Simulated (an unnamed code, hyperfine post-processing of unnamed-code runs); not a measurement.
## 81Br NMR of paramagnetic TiBr2

Wanted: contact shifts and dipolar anisotropies of 81Br in paramagnetic TiBr2 at 340 K.

Calculated with the unnamed code; DFT, PBEsol+U, plane-wave PAW, default files (PAW set soft_2), collinear spin, scalar-relativistic.

Report form: the programs' logs are mostly left out.

**1. Set-up**

The structure is trigonal, space group P-3m1 (No. 164). Conventional cell: a = 3.629 Å, b = 3.629 Å, c = 6.492 Å, α = 90.00°, β = 90.00°, γ = 120.00°. Br has 3 Ti at 2.66 Å nearest. Ti has 6 Br at 2.66 Å nearest. Farther neighbours and most contacts between anions are not listed.

As a file:

```cif
data_structure
_symmetry_space_group_name_H-M 'P-3m1'
_symmetry_Int_Tables_number 164
_cell_length_a 3.6290
_cell_length_b 3.6290
_cell_length_c 6.4920
_cell_angle_alpha 90.000
_cell_angle_beta 90.000
_cell_angle_gamma 120.000
_cell_volume 74.04
loop_
_atom_site_label
_atom_site_type_symbol
_atom_site_symmetry_multiplicity
_atom_site_Wyckoff_symbol
_atom_site_fract_x
_atom_site_fract_y
_atom_site_fract_z
_atom_site_occupancy
Br1 Br 2 d 0.33333 0.66667 0.74846 1
Ti1 Ti 1 a 0.00000 0.00000 0.00000 1
```

The cell is an entry of the Crystallography Open Database; it need not be the form that is stable at ambient conditions. The run's cell holds 6 atoms, a multiple of the primitive cell, so that one ion can be reversed against another. The atoms were relaxed beforehand at this level of theory at fixed cell, with all moments parallel.

**2. All moments parallel**

The hyperfine field is read from the state with all Ti moments parallel, which stands for the saturated paramagnet. A Hubbard U holds the open shell closer to the ion than the plain functional does, which changes how much spin reaches the ligands.

input.yaml reads:

```yaml
crystal:
  lattice:
    - [3.629, 0.0, 0.0]
    - [-3.629, 6.28561238, 0.0]
    - [0.0, 0.0, 6.492]
  atoms:
    - { symbol: Br, position: [0.6666647124, 0.1666647124, 0.7484622898] }
    - { symbol: Br, position: [0.6666647124, 0.6666647124, 0.7484622898] }
    - { symbol: Br, position: [0.3333352876, 0.3333352876, 0.2515377102] }
    - { symbol: Br, position: [0.3333352876, 0.8333352876, 0.2515377102] }
    - { symbol: Ti, position: [0.0, 0.0, 0.0], spin: 2.0 }
    - { symbol: Ti, position: [0.0, 0.5, 0.0], spin: 2.0 }
magnetization:
  spin_polarized: true
kpoints:
  mp_grid: { grid: [7, 7, 4] }
scf:
  lower_state_search: "off"
  occupations: { method: fermi_dirac, width: 0.02 }
hamiltonian:
  xc: pbesol
  hubbard: [{ species: Ti, l: d, u_eff: 3 }]
output:
  efg:
    contact_densities: true
    quadrupole_moments_barn: { Br: 0.2579, Ti: 0.302 }
  forces: false
  write_density: true
  write_potential: true
  elf: true
  volumetric_format: npy
```

On the command line:

```sh
$ dft run input.yaml --threads 4 --pin off --max-ram 8192MiB --backend cpu --events-out ev --progress --plain --runs-dir out
```

Elapsed: 20 s, on 4 threads of Intel Xeon Platinum 8488C (Sapphire Rapids), shared host; peak memory 0.89 GiB; 73 s of CPU time.

The cell holds 4.00 μB on 2 Ti, so S = 1.00. The contact field is B = (2μ₀/3) μB ρ_s, 7.769 T for 1 e/Å³, and A_iso = γB/(2πS) sums over all ions. The valence part leaves out the polarisation of the shells that the files keep in the core (H has none; for Li and Na most or all inner electrons count as valence):

```csv
site,atom,atoms in cell,links to Ti,field (T),valence part (T),A_iso (MHz)
Br,1,4,bonded to 3 Ti at 2.66 Å,-0.139,-0.0545,-1.60
```

Spin density in the bc plane at fractional x = 0.000, with atoms of Ti within 0.2 Å of it.

Ten even steps from '0' (0.0 e/Å³) to '9' (1.3 e/Å³), each cell a mean:
```
64100000256410000025
01000000100100000010
00000000000000000000
00000000000000000000
00000000000000000000
00000000000000000000
00000000000000000000
00000000000000000000
00000000000000000000
00000000000000000000
00000000000000000000
00000000000000000000
00000000000000000000
00000000000000000000
00000000000000000000
22100000122210000013
96100000389610000038
```
Columns run along b (7.3 Å), rows up along c (6.5 Å). Atoms in or near the plane, at fractional coordinates: Ti at (0.00, 0.00), Ti at (0.50, 0.00).

**3. One ion reversed at a time**

Above the ordering point the moments are not free: their couplings set the Weiss constant, which scales every shift. Reversing one ion measures these couplings, and shows at once how much of each shift that ion sends.

input.yaml, the sections that differ from step 2:

```yaml
crystal:
  lattice:
    - [3.629, 0.0, 0.0]
    - [-3.629, 6.28561238, 0.0]
    - [0.0, 0.0, 6.492]
  atoms:
    - { symbol: Br, position: [0.6666647124, 0.1666647124, 0.7484622898] }
    - { symbol: Br, position: [0.6666647124, 0.6666647124, 0.7484622898] }
    - { symbol: Br, position: [0.3333352876, 0.3333352876, 0.2515377102] }
    - { symbol: Br, position: [0.3333352876, 0.8333352876, 0.2515377102] }
    - { symbol: Ti, position: [0.0, 0.0, 0.0], spin: -1.6 }
    - { symbol: Ti, position: [0.0, 0.5, 0.0], spin: 1.6 }
output:
  efg:
    contact_densities: true
    quadrupole_moments_barn: { Br: 0.2579, Ti: 0.302 }
  forces: false
# magnetization, kpoints, scf, hamiltonian: as in step 2
```

Elapsed: 9.6 s, on 4 threads; peak memory 0.87 GiB; 35 s of CPU time.

The parallel state has -15896.8479 eV at zero smearing. Each flip reverses one ion with all its periodic images. It gives an energy and, by half the change of the contact field, the share of that set of ions in each shift at 340 K (ppm; atoms of one site can get unlike shares):

```csv
atom reversed,energy (eV),change (meV),Br
Ti5,-15896.9636,-115.7,-470 / 105
```

In mean-field theory Θ = ΔE (S + 1) / (6 S k_B): Θ = -447 K. Couplings between an ion and its own images are missing, and in this cell images lie no farther than 1.2 times the shortest distance between magnetic ions, so couplings that may matter are lost and this Θ is not relied on. Θ = 0 is used for the shifts.

**4. The ladder of functionals**

Spin transfer to the ligands hangs on how far the functional delocalises the open shell, so other levels show how much the fields depend on it.

Contact fields (T) with all moments parallel; times on 4 threads of Intel Xeon Platinum 8488C (Sapphire Rapids), shared host. HSE06 ran on a 5×5×3 mesh, against 7×7×4 for the first row. r2SCANh ran on a 5×5×3 mesh, against 7×7×4 for the first row. Each level takes the cutoff that its files ask for.

```csv
level,moment (μB),time,Br
PBEsol +U Ti 3 eV,4.00,20 s,-0.139
"PBEsol, all-electron datasets (gap closed)",3.28,19 s,0.475
PBEsol (gap closed),3.27,14 s,0.484
HSE06,4.00,3.6 min,0.115
r2SCANh,4.00,5.5 min,1.23
```

**5. Shifts at temperature**

The shift is δ = B · g μB (S + 1) / (3 k_B (T − Θ)) with g = 2; at 340 K and Θ = 0 K one tesla gives 2634 ppm. The anisotropy is a sum over point dipoles on the Ti ions, scaled alike; on atoms bound to Ti, spin in their own p shell adds an anisotropy that this leaves out.

```csv
site,nucleus,δ_iso (ppm),with the calculated Θ,reduced anisotropy (ppm),asymmetry
Br,81Br,-365,-158,74,0.00
```

The reduced anisotropy is δ_zz − δ_iso, with zz the principal value farthest from δ_iso. The Weiss constant adds its own doubt: exchange couplings from semilocal functionals with a U can miss even their sign, and a Θ lower by 100 K would lower every shift by 23 %.

**6. A run that failed**

One trial run was spoilt on purpose (atoms that overlap).

input.yaml, as its differences from that of step 3:

```diff
@@ -9,5 +9,5 @@
     - { symbol: Br, position: [0.3333352876, 0.3333352876, 0.2515377102] }
-    - { symbol: Br, position: [0.3333352876, 0.8333352876, 0.2515377102] }
-    - { symbol: Ti, position: [0.0, 0.0, 0.0], spin: -1.6 }
-    - { symbol: Ti, position: [0.0, 0.5, 0.0], spin: 1.6 }
+    - { symbol: Br, position: [0.0, 0.5, 0.0] }
+    - { symbol: Ti, position: [0.0, 0.0, 0.0], spin: 2.0 }
+    - { symbol: Ti, position: [0.0, 0.5, 0.0], spin: 2.0 }
 magnetization:
@@ -19,2 +19,3 @@
   occupations: { method: fermi_dirac, width: 0.02 }
+  max_iter: 100
 hamiltonian:
@@ -26,2 +27,2 @@
     quadrupole_moments_barn: { Br: 0.2579, Ti: 0.302 }
-  forces: false
+  forces: true
```

Elapsed: 0.03 s, on 4 threads; peak memory 0.043 GiB.

The program refused it. It gives no fields.

**7. What came out**

```
spin of Ti                                   : 1.00
Weiss constant, mean field (rough, not used) : -447 K
81Br contact shift at 340 K, Θ = 0 K         : -365 ppm
```

In words: At 340 K the Ti moments shift 81Br on Br by -365 ppm, scaled with a pure Curie law. No measured Weiss constant is at hand, and the one from single flips is too rough to scale with, so the shifts are given for a pure Curie law; the couplings found are strong, so their size is uncertain by a factor of two or more. The flip reverses only 4 of the 6 nearest couplings; if all are alike and farther ones are small, Θ would be near -671 K, and at 340 K every shift would be 0.34 times the value at Θ = 0. The calculated Θ of -447 K would multiply them by 0.43. Over the levels shown that keep the moment and carry no mark, the field at Br runs from -0.139 T (PBEsol +U Ti 3 eV) to 1.23 T (r2SCANh); among the sites in the table it changes sign at Br. On Br the levels differ even in sign, so neither size nor sign of that shift is settled. Some levels end with another total moment, so their fields belong to another state. 1 further run of this session (trial settings, or flips that did not finish) is not shown. All this holds only well above the ordering temperature and the strongest exchange, neither of which is computed. The orbital (chemical) shift and the pseudocontact shift from g anisotropy are not included. The moment is taken as spin only; Ti in this state can carry an orbital part, which tends to lower the real effective moment. Couplings this strong may order the moments above this temperature, where no paramagnetic shift is seen. The dipole sum is for a spherical crystallite; bulk susceptibility, which broadens real lines, and quadrupolar couplings are left out.

[Logs are printed without paths, hosts, clocks, repeated set-up lines and the standing remarks that a program may print on its own settings, such as how far it seeks lower states.]

[Hosts, paths, dates, database ids (printed as entryN), source tags and the programs' standing remarks are cut or masked in the printed files.]
